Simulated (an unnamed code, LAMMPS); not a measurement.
# Rapidly quenched Mg20Al20Si59 (at. %) (108 atoms) under strain: runs compared

How stiff is rapidly quenched Mg20Al20Si59 (at. %) (108 atoms)?

Computed with the unnamed code: Kohn-Sham DFT, PBE, PAW (set soft_1), plane waves.

### 1. The cell as built

The cell holds 108 atoms: 22 Mg, 22 Al and 64 Si. Its edges and angles: a = 12.854 Å, b = 12.854 Å, c = 12.854 Å, α = 90.0°, β = 90.0°, γ = 90.0°. 108 atoms (22 Mg, 22 Al, 64 Si) placed at random at 2.21 g/cm³, melted at 2000 K for 10 ps at fixed volume with the MEAM Al-Si-Mg-Cu-Fe potential (Jelinek et al., Phys. Rev. B 85, 245102 (2012)). Quenched from 2000 K to 300 K at 6 K/ps and zero pressure, held 5 ps, then minimised at fixed cell.

What the set-up can't give: The quench rate of 6 K/ps is orders of magnitude faster than experiment, which tends to freeze in extra defects. The starting topology of bonds comes from the classical model, and needn't be the one that DFT or experiment would give. Sampling is at Γ alone.

### 2. The reference run

The reference is a single point at the end of the relaxation.

Every strained cell starts from the geometry of this run, and its atoms are relaxed with the cell held.

Its input, with most atom lines left out:

```yaml
crystal:
  lattice:
    - [12.74886, -0.52259, 0.24847]
    - [-0.52259, 12.46679, -0.04085]
    - [0.24847, -0.04085, 12.36082]
  atoms:
    - { symbol: Mg, position: [0.1072, 0.6426, 0.5051] }
    - { symbol: Mg, position: [0.18952, 0.32109, 0.19444] }
    - { symbol: Mg, position: [0.46494, 0.6817, 0.07749] }
    - { symbol: Mg, position: [0.67034, 0.34188, 0.88981] }
    - { symbol: Mg, position: [0.60849, 0.53992, 0.74327] }
    - { symbol: Mg, position: [0.59766, 0.28929, 0.23227] }
    - { symbol: Mg, position: [0.85557, 0.34231, 0.68902] }
    [... atom lines 8 to 108 left out ...]
kpoints:
  mp_grid: { grid: [1, 1, 1] }
hamiltonian:
  xc: pbe
  pseudopotentials: { kind: paw, paw: { folder: soft_1 } }
scf:
  occupations: { method: fermi_dirac, width: 0.025 }
output:
  forces: true
  stress: true
  populations: true
  dos:
    method: { smearing: { sigma: 0.08 } }
    de: 0.1
    projected: { site_lists: { Al: [Al], Mg: [Mg], Si: [Si] } }
  eigenvalues: true
  write_density: true
  write_potential: true
  volumetric_format: npy
  elf: true
```

* free energy per atom: -878.0089 eV/atom
* r.m.s. force component: 0.01095 eV/Å
* pressure: -0.003233 GPa

Filled and empty levels are parted by 0.290 eV (at Γ alone); a semilocal functional tends to put such gaps too low. In a disordered cell it changes from sample to sample, and tail or defect levels can set it.

### 3. The runs

Each row is one run, on 4 threads of Arm Neoverse N1, shared host. The free energy is the program's total, comparable only between runs with the same functional, potentials and atoms.

```
                                 run  atoms                outcome  ionic steps, all passes  free energy (eV)     time  host memory (GiB)
           Single point at the start    108              converged                        -        -94798.843     34 s                2.4
              Cell and atoms relaxed    108  cut at the time limit                       78        -94824.964   43 min                2.6
Single point at the relaxed geometry    108              converged                        -        -94824.956     63 s                2.4
                         Volume -3 %    108              converged                        3        -94824.619    2 min                2.3
                         Volume +3 %    108              converged                       12        -94825.036  8.2 min                2.5
                         Volume -6 %    108              converged                       12        -94823.886  7.5 min                2.2
                         Volume +6 %    108              converged                       11        -94824.244  7.2 min                2.5
                        Volume -10 %    108  cut at the time limit                       14        -94821.363  8.1 min                2.2
```

In some runs the program notes that the SCF threshold is loose for the stress.

### 4. Pressure against volume

Atoms are relaxed at each volume, in the scaled cell.

```
volume change (%)  volume (Å³/atom)  energy change (meV/atom)  pressure (GPa)  largest move on relaxing (Å)  bonds
              -10            16.337                     33.27            6.39                          0.84    401
               -6            17.063                      9.91            3.70                          0.76    376
               -3            17.608                      3.12            1.98                          0.06    355
               +0            18.152                      0.00            0.00                             -    351
               +3            18.697                     -0.74           -1.40                          1.02    342
               +6            19.241                      6.59           -2.72                          0.96    332
```

### 5. Findings

The bulk modulus, from the slope of pressure against ln V over the three points nearest the relaxed volume, is 56.4 GPa; between neighbouring points the slope runs 62, 55, 65, 47 and 46 GPa from the smallest volume up, without a steady fall, so no pressure derivative is given. The count of bonds runs from 332 to 401 over the series, so at some points contacts cross the cutoffs. At -10 %, -6 %, +3 % and +6 % some atom moved by over 0.5 Å on relaxing, so those points may sit in another local minimum. At +3 % the energy lies below that of a less strained cell, so the structure found a lower minimum there. The curvature of the energy over the same three points gives 23.3 GPa instead, so stress and energy disagree and the modulus is uncertain by that much.

**Limits.** Strains are finite and relaxations stop at the force tolerance of the input, which can leave moduli too stiff; they are those of a static cell at zero temperature. Volumes are changed with the cell's shape held, so in an anisotropic solid the modulus lies over the one under free hydrostatic load. The first relaxation stopped at its limit, so the strained cells go on relaxing towards a minimum that it hadn't reached. The program notes that the SCF threshold of the relaxations is loose for the stress.

The DFT runs together took 77 min of wall time.

[Logs are printed without paths, hosts, clocks, repeated set-up lines and the standing remarks that a program may print on its own settings, such as how far it seeks lower states.]

[Hosts, paths, dates, database ids (printed as entryN), source tags and the programs' standing remarks are cut or masked in the printed files.]
